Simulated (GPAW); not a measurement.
**Local fields in the sheet polarisability of SnS2**

What do local fields do to the response of SnS2?

Program: GPAW 26.7.0. Level of theory: PBE and many-body steps on it, plane waves. Results are calculated unless marked as measured.

The database entry behind the starting cell differs from later determinations by our own check (c about 0.5 % short), so it need not match the best structure at ambient conditions.

### Step 1. The structure

The cell holds 3 atoms: 1 Sn and 2 S. Its edges and angles: a = 3.639 Å, b = 3.639 Å, c = 13.900 Å, α = 90.0°, β = 90.0°, γ = 120.0°. It derives from SnS2. Vacuum lies along c.

As a file:

```xyz
3
Lattice="3.6390 0.0000 0.0000 -1.8195 3.1515 0.0000 0.0000 0.0000 13.9000" Properties=species:S:1:pos:R:3
Sn    0.0000    0.0000    6.9500
S     0.0000    2.1010    8.4170
S     1.8195    1.0505    5.4830
```

### Step 2. Empty states on the mesh, 15×15×1 mesh, 79 bands

This step: GPAW 26.7.0; DFT, PBE, plane waves, PAW.

The sums over transitions need many empty states on a uniform mesh; this step solves for them.

The input, run.py:

```python
import json
import numpy as np
from gpaw.mpi import world
from gpaw import GPAW

calc = GPAW('gs.gpw').fixed_density(kpts={'size': (15, 15, 1), 'gamma': True},
    nbands=92,
    convergence={'bands': 79},
    update_fermi_level=True,
    txt='nscf.txt')
calc.write('full.gpw', mode='all')
res = {}
kpts = calc.get_ibz_k_points()
res['kpts'] = kpts
res['eigenvalues'] = [calc.get_eigenvalues(kpt=k) for k in range(len(kpts))]
res['n_electrons'] = calc.get_number_of_electrons()

if world.rank == 0:
    with open('result.json', 'w') as f:
        json.dump(res, f, default=lambda x: x.tolist())
```

Launch:

```console
$ mpirun -n 4 gpaw python run.py
```

Numbers of over 12 decimals in the logs are rounded to 6 here.

What it wrote:

```text
Diagonalizing LCAO Hamiltonian
Converting LCAO to pw mode
convergence criteria:
- Maximum integral of absolute [eigenst]ate change: 4e-08 eV^2 / valence electron
maximum number of iterations: 100

SCF iterations
|iter     |     time |      energy | eigst |  dens |
|iter:   1|  |             | +3.83 |       |
|iter:   2|  |             | +2.55 |       |
|iter:   3|  |             | +1.51 |       |
[...]
|iter:  11|  |             | -6.39 |       |
|iter:  12|  |             | -7.11 |       |
|iter:  13|  |             | -7.53c|       |
SCF steps: 13
  __  _  _
 | _ |_)|_||  |
 |__||  | ||/\| - 26.7.0

Input parameters:
  mode=PW(ecut=450.000000),
  convergence={'bands': 79},
  gpts=array([18, 18, 70]),
  kpts=MonkhorstPack(size=(15, 15, 1), gamma=True),
  maxiter=100,
  nbands=92,
  occupations=Occupations(name='fermi-dirac', width=0.001, fixmagmom=False),
  parallel={},
  xc=XC(name='PBE')
# Writing to full.gpw (mode='all')
  [... matrices ...]

timing:  # [seconds]
  Total: 0.067  # ━━━━━━━━━━━━━━━━━━━━━━━━━━━━━━━━━━━━━━━━━━━━━━━━━━━━━━━━━━━
```

Elapsed: 51 s, on 4 MPI ranks of Arm Neoverse V2, shared host; peak memory 0.94 GiB.

This step gave:

```
gap                                                           : 1.669 eV
k of the valence top                                          : 0.1333, 0, 0
k of the conduction bottom                                    : 0.4667, 0, 0
least direct gap                                              : 1.927 eV
k points computed                                             : 27
lowest point of the top converged band, above the valence top : 31.00 eV
```

On this mesh the gap is 1.669 eV.

### Step 3. RPA response

The response function is computed on a frequency grid, with local fields up to the given cutoff.

This step: linear response, RPA, on PBE, plane waves, PAW.

The input, run.py:

```python
import json
import numpy as np
from gpaw.mpi import world
from gpaw.response.df import DielectricFunction

df = DielectricFunction('full.gpw',
    ecut=50,
    nbands=79,
    eta=0.2,
    frequencies={'type': 'nonlinear', 'domega0': 0.05, 'omega2': 10.0},
    intraband=False,
    truncation='2D',
    txt='df.txt')
res = {'optical': {}, 'eels': []}
for d in 'x':
    y0, y = df.get_polarizability(direction=d, xc='RPA', filename=None)
    res['optical'][d] = [y0.real, y0.imag, y.real, y.imag]
res['w'] = df.get_frequencies()
for q_c in [[0.0666666667, 0, 0], [0.2, 0, 0], [0.4666666667, 0, 0], [0.8, 0, 0], [1.2, 0, 0]]:
    res['eels'].append(df.get_eels_spectrum(q_c=q_c, xc='RPA', filename=None))

if world.rank == 0:
    with open('result.json', 'w') as f:
        json.dump(res, f, default=lambda x: x.tolist())
```

Launch:

```console
$ mpirun -n 4 gpaw python run.py
```

What it wrote:

```text
Using integrator: PointIntegrator
NonLinearFrequencyDescriptor(from 0.000 to 54.704 eV, 336 points)
Nonperiodic BCs:  [False False  True]
Using integrator: PointIntegrator
NonLinearFrequencyDescriptor(from 0.000 to 54.704 eV, 336 points)
Nonperiodic BCs:  [False False  True]

Calculating chi0 body with:
    Ground state adapter containing:
    Number of spins: 1
    Number of kpoints: 225
    Number of irreducible kpoints: 27
    Number of completely occupied states: 13
    Number of partially occupied states: 13
    Occupied states memory: 4.498901 M / cpu

    Linear response parametrization:
    q_c: [0.0, 0.0, 0.0]
    Number of frequency points: 336
    Planewave cutoff: 50.0
    Number of bands: 79
    Number of planewaves: 125
    Broadening (eta): 0.2
    comm.size: 4
    kncomm.size: 4
    blockcomm.size: 1

    Memory estimate of potentially large arrays:
        chi0_wGG: 80.108642578125 M / cpu
Integrating chi0 body.

Symmetries of q_c:
    Direct symmetries (Uq -> q): 12
    Indirect symmetries (TUq -> q): 0
In total 12 allowed symmetries.

  [... matrices ...]
27 groups of equivalent kpoints. 88.0% reduction.

Integral kind: spectral function

Calculating chi0 optical extensions with:
    Ground state adapter containing:
    Number of spins: 1
    Number of kpoints: 225
    Number of irreducible kpoints: 27
    Number of completely occupied states: 13
    Number of partially occupied states: 13
    Occupied states memory: 4.498901 M / cpu

    Linear response parametrization:
    Number of frequency points: 336
    Planewave cutoff: 50.0
    Number of bands: 79
    Number of planewaves: 125
    Broadening (eta): 0.2
Integrating chi0 head and wings.

Symmetries of q_c:
    Direct symmetries (Uq -> q): 12
    Indirect symmetries (TUq -> q): 0
In total 12 allowed symmetries.

  [... matrices ...]
27 groups of equivalent kpoints. 88.0% reduction.

Integral kind: spectral function wings

Calculating chi0 body with:
    Ground state adapter containing:
    Number of spins: 1
    Number of kpoints: 225
    Number of irreducible kpoints: 27
    Number of completely occupied states: 13
    Number of partially occupied states: 13
    Occupied states memory: 4.498901 M / cpu

    Linear response parametrization:
    q_c: [0.0666666667, 0.0, 0.0]
    Number of frequency points: 336
    Planewave cutoff: 50.0
    Number of bands: 79
    Number of planewaves: 125
    Broadening (eta): 0.2
    comm.size: 4
    kncomm.size: 4
    blockcomm.size: 1

    Memory estimate of potentially large arrays:
        chi0_wGG: 80.108642578125 M / cpu
Integrating chi0 body.

Symmetries of q_c:
    Direct symmetries (Uq -> q): 2
    Indirect symmetries (TUq -> q): 0
In total 2 allowed symmetries.

  [... matrices ...]
120 groups of equivalent kpoints. 46.666667% reduction.

Integral kind: spectral function

[... 4 further calls ...]
```

The job ended after 69 s (4 MPI ranks; peak memory 1.9 GiB).

Numbers from this step:

* static polarisability of the sheet (Å): 3.078
* the same without local fields: 3.547

The static value is 3.08.

The Im polarisability of the sheet has structure finer than the step of the table below, so its rows give means over 1 eV, whole bins alone (the curve runs from 0 to 39.8 eV). Peaks (eV: height): xx, no local fields 4.2: 6.71, 5.2: 6.97; xx, local fields 4.4: 5.44, 5.4: 5.96.

RPA, broadening 0.2 eV. Im polarisability of the sheet against photon energy; means over each step:

| photon energy (eV) | xx, no local fields (Å) | xx, local fields (Å) |
| --- | --- | --- |
| 1 | 0.0789 | 0.0679 |
| 2 | 0.402 | 0.360 |
| 3 | 1.68 | 1.46 |
| 4 | 5.01 | 4.04 |
| 5 | 6.15 | 5.28 |
| 6 | 4.88 | 3.92 |
| 7 | 3.68 | 3.46 |
| 8 | 1.94 | 1.89 |
| 9 | 2.03 | 1.57 |
| 10 | 1.42 | 1.32 |
| 11 | 0.875 | 0.871 |
| 12 | 0.676 | 0.633 |
| 13 | 0.547 | 0.514 |
| 14 | 0.403 | 0.437 |
| 15 | 0.292 | 0.379 |
| 16 | 0.212 | 0.296 |
| 17 | 0.165 | 0.226 |
| 18 | 0.136 | 0.189 |
| 19 | 0.106 | 0.173 |
| 20 | 0.0904 | 0.170 |
| 21 | 0.0690 | 0.156 |
| 22 | 0.0474 | 0.126 |
| 23 | 0.0474 | 0.104 |
| 24 | 0.0385 | 0.0978 |
| 25 | 0.0419 | 0.0869 |
| 26 | 0.0838 | 0.108 |
| 27 | 0.137 | 0.146 |
| 28 | 0.0700 | 0.111 |
| 29 | 0.0336 | 0.0657 |
| 30 | 0.0321 | 0.0650 |
| 31 | 0.0330 | 0.0639 |
| 32 | 0.0331 | 0.0587 |
| 33 | 0.0340 | 0.0470 |
| 34 | 0.0328 | 0.0364 |
| 35 | 0.0262 | 0.0261 |
| 36 | 0.0249 | 0.0231 |
| 37 | 0.0260 | 0.0236 |
| 38 | 0.0241 | 0.0230 |
| 39 | 0.0211 | 0.0204 |

### Step 4. RPA response, local-field cutoff (15×15×1 mesh, 79 bands, screening to 100 eV, broadening 0.2 eV)

Changes to run.py since step 3:

```diff
@@ -6,3 +6,3 @@
 df = DielectricFunction('full.gpw',
-    ecut=50,
+    ecut=100,
     nbands=79,
@@ -18,3 +18,3 @@
 res['w'] = df.get_frequencies()
-for q_c in [[0.0666666667, 0, 0], [0.2, 0, 0], [0.4666666667, 0, 0], [0.8, 0, 0], [1.2, 0, 0]]:
+for q_c in [[0.4666666667, 0, 0]]:
     res['eels'].append(df.get_eels_spectrum(q_c=q_c, xc='RPA', filename=None))
```

Launch:

```console
$ mpirun -n 4 gpaw python run.py
```

What it wrote:

```text
Using integrator: PointIntegrator
NonLinearFrequencyDescriptor(from 0.000 to 54.704 eV, 336 points)
Nonperiodic BCs:  [False False  True]
Using integrator: PointIntegrator
NonLinearFrequencyDescriptor(from 0.000 to 54.704 eV, 336 points)
Nonperiodic BCs:  [False False  True]

Calculating chi0 body with:
    Ground state adapter containing:
    Number of spins: 1
    Number of kpoints: 225
    Number of irreducible kpoints: 27
    Number of completely occupied states: 13
    Number of partially occupied states: 13
    Occupied states memory: 4.498901 M / cpu

    Linear response parametrization:
    q_c: [0.0, 0.0, 0.0]
    Number of frequency points: 336
    Planewave cutoff: 100.0
    Number of bands: 79
    Number of planewaves: 341
    Broadening (eta): 0.2
    comm.size: 4
    kncomm.size: 4
    blockcomm.size: 1

    Memory estimate of potentially large arrays:
        chi0_wGG: 596.167236328125 M / cpu
Integrating chi0 body.

Symmetries of q_c:
    Direct symmetries (Uq -> q): 12
    Indirect symmetries (TUq -> q): 0
In total 12 allowed symmetries.

  [... matrices ...]
27 groups of equivalent kpoints. 88.0% reduction.

Integral kind: spectral function

Calculating chi0 optical extensions with:
    Ground state adapter containing:
    Number of spins: 1
    Number of kpoints: 225
    Number of irreducible kpoints: 27
    Number of completely occupied states: 13
    Number of partially occupied states: 13
    Occupied states memory: 4.498901 M / cpu

    Linear response parametrization:
    Number of frequency points: 336
    Planewave cutoff: 100.0
    Number of bands: 79
    Number of planewaves: 341
    Broadening (eta): 0.2
Integrating chi0 head and wings.

Symmetries of q_c:
    Direct symmetries (Uq -> q): 12
    Indirect symmetries (TUq -> q): 0
In total 12 allowed symmetries.

  [... matrices ...]
27 groups of equivalent kpoints. 88.0% reduction.

Integral kind: spectral function wings

Calculating chi0 body with:
    Ground state adapter containing:
    Number of spins: 1
    Number of kpoints: 225
    Number of irreducible kpoints: 27
    Number of completely occupied states: 13
    Number of partially occupied states: 13
    Occupied states memory: 4.498901 M / cpu

    Linear response parametrization:
    q_c: [0.4666666667, 0.0, 0.0]
    Number of frequency points: 336
    Planewave cutoff: 100.0
    Number of bands: 79
    Number of planewaves: 368
    Broadening (eta): 0.2
    comm.size: 4
    kncomm.size: 4
    blockcomm.size: 1

    Memory estimate of potentially large arrays:
        chi0_wGG: 694.3125 M / cpu
Integrating chi0 body.

Symmetries of q_c:
    Direct symmetries (Uq -> q): 2
    Indirect symmetries (TUq -> q): 0
In total 2 allowed symmetries.

  [... matrices ...]
120 groups of equivalent kpoints. 46.666667% reduction.

Integral kind: spectral function
```

It took 46 s on 4 MPI ranks; peak memory 8 GiB.

This step gave:

```yaml
static_polarisability_of_the_sheet_a: 3.019
the_same_without_local_fields: 3.547
```

The static value is 3.02.

The Im polarisability of the sheet has structure finer than the step of the table below, so its rows give means over 1 eV, whole bins alone (the curve runs from 0 to 39.8 eV). Peaks (eV: height): xx, no local fields 4.2: 6.71, 5.2: 6.97; xx, local fields 4.4: 5.18, 5.4: 5.89.

RPA, broadening 0.2 eV. Table of Im polarisability of the sheet by photon energy; means over each step:

| photon energy (eV) | xx, no local fields (Å) | xx, local fields (Å) |
| --- | --- | --- |
| 1 | 0.0789 | 0.0657 |
| 2 | 0.402 | 0.353 |
| 3 | 1.68 | 1.39 |
| 4 | 5.01 | 3.78 |
| 5 | 6.15 | 5.10 |
| 6 | 4.88 | 3.92 |
| 7 | 3.68 | 3.57 |
| 8 | 1.94 | 2.04 |
| 9 | 2.03 | 1.59 |
| 10 | 1.42 | 1.31 |
| 11 | 0.875 | 0.870 |
| 12 | 0.676 | 0.634 |
| 13 | 0.547 | 0.514 |
| 14 | 0.403 | 0.437 |
| 15 | 0.292 | 0.380 |
| 16 | 0.212 | 0.297 |
| 17 | 0.165 | 0.226 |
| 18 | 0.136 | 0.187 |
| 19 | 0.106 | 0.172 |
| 20 | 0.0904 | 0.171 |
| 21 | 0.0690 | 0.155 |
| 22 | 0.0474 | 0.125 |
| 23 | 0.0474 | 0.103 |
| 24 | 0.0385 | 0.0959 |
| 25 | 0.0419 | 0.0856 |
| 26 | 0.0838 | 0.106 |
| 27 | 0.137 | 0.146 |
| 28 | 0.0700 | 0.112 |
| 29 | 0.0336 | 0.0655 |
| 30 | 0.0321 | 0.0644 |
| 31 | 0.0330 | 0.0647 |
| 32 | 0.0331 | 0.0616 |
| 33 | 0.0340 | 0.0499 |
| 34 | 0.0328 | 0.0383 |
| 35 | 0.0262 | 0.0268 |
| 36 | 0.0249 | 0.0230 |
| 37 | 0.0260 | 0.0233 |
| 38 | 0.0241 | 0.0228 |
| 39 | 0.0211 | 0.0202 |

### Step 5. RPA response, fewer bands (15×15×1 mesh, 18 bands, screening to 50 eV, broadening 0.2 eV)

Changes to run.py since step 4:

```diff
@@ -6,4 +6,4 @@
 df = DielectricFunction('full.gpw',
-    ecut=100,
-    nbands=79,
+    ecut=50,
+    nbands=18,
     eta=0.2,
@@ -18,3 +18,3 @@
 res['w'] = df.get_frequencies()
-for q_c in [[0.4666666667, 0, 0]]:
+for q_c in []:
     res['eels'].append(df.get_eels_spectrum(q_c=q_c, xc='RPA', filename=None))
```

Launch:

```console
$ mpirun -n 4 gpaw python run.py
```

What it wrote:

```text
Using integrator: PointIntegrator
NonLinearFrequencyDescriptor(from 0.000 to 29.615 eV, 267 points)
Nonperiodic BCs:  [False False  True]
Using integrator: PointIntegrator
NonLinearFrequencyDescriptor(from 0.000 to 29.615 eV, 267 points)
Nonperiodic BCs:  [False False  True]

Calculating chi0 body with:
    Ground state adapter containing:
    Number of spins: 1
    Number of kpoints: 225
    Number of irreducible kpoints: 27
    Number of completely occupied states: 13
    Number of partially occupied states: 13
    Occupied states memory: 4.498901 M / cpu

    Linear response parametrization:
    q_c: [0.0, 0.0, 0.0]
    Number of frequency points: 267
    Planewave cutoff: 50.0
    Number of bands: 18
    Number of planewaves: 125
    Broadening (eta): 0.2
    comm.size: 4
    kncomm.size: 4
    blockcomm.size: 1

    Memory estimate of potentially large arrays:
        chi0_wGG: 63.657761 M / cpu
Integrating chi0 body.

Symmetries of q_c:
    Direct symmetries (Uq -> q): 12
    Indirect symmetries (TUq -> q): 0
In total 12 allowed symmetries.

  [... matrices ...]
27 groups of equivalent kpoints. 88.0% reduction.

Integral kind: spectral function

Calculating chi0 optical extensions with:
    Ground state adapter containing:
    Number of spins: 1
    Number of kpoints: 225
    Number of irreducible kpoints: 27
    Number of completely occupied states: 13
    Number of partially occupied states: 13
    Occupied states memory: 4.498901 M / cpu

    Linear response parametrization:
    Number of frequency points: 267
    Planewave cutoff: 50.0
    Number of bands: 18
    Number of planewaves: 125
    Broadening (eta): 0.2
Integrating chi0 head and wings.

Symmetries of q_c:
    Direct symmetries (Uq -> q): 12
    Indirect symmetries (TUq -> q): 0
In total 12 allowed symmetries.

  [... matrices ...]
27 groups of equivalent kpoints. 88.0% reduction.

Integral kind: spectral function wings
```

Wall time 4.5 s (4 MPI ranks); peak memory 1.3 GiB.

Numbers from this step:

| Item | Value |
| --- | --- |
| static polarisability of the sheet (Å) | 2.897 |
| the same without local fields | 3.247 |

[end of part 1 of 2]

[Paths, hosts, dates, memory and timing lines, banners, echoed tables and standing remarks are left out of the program output.]

[Logs are printed without paths, hosts, clocks, repeated set-up lines and the standing remarks that a program may print on its own settings, such as how far it seeks lower states.]

[Runs of the session that timed out or met a known fault of the program may be left out.]

[Hosts, paths, dates, database ids (printed as entryN), source tags and the programs' standing remarks are cut or masked in the printed files.]
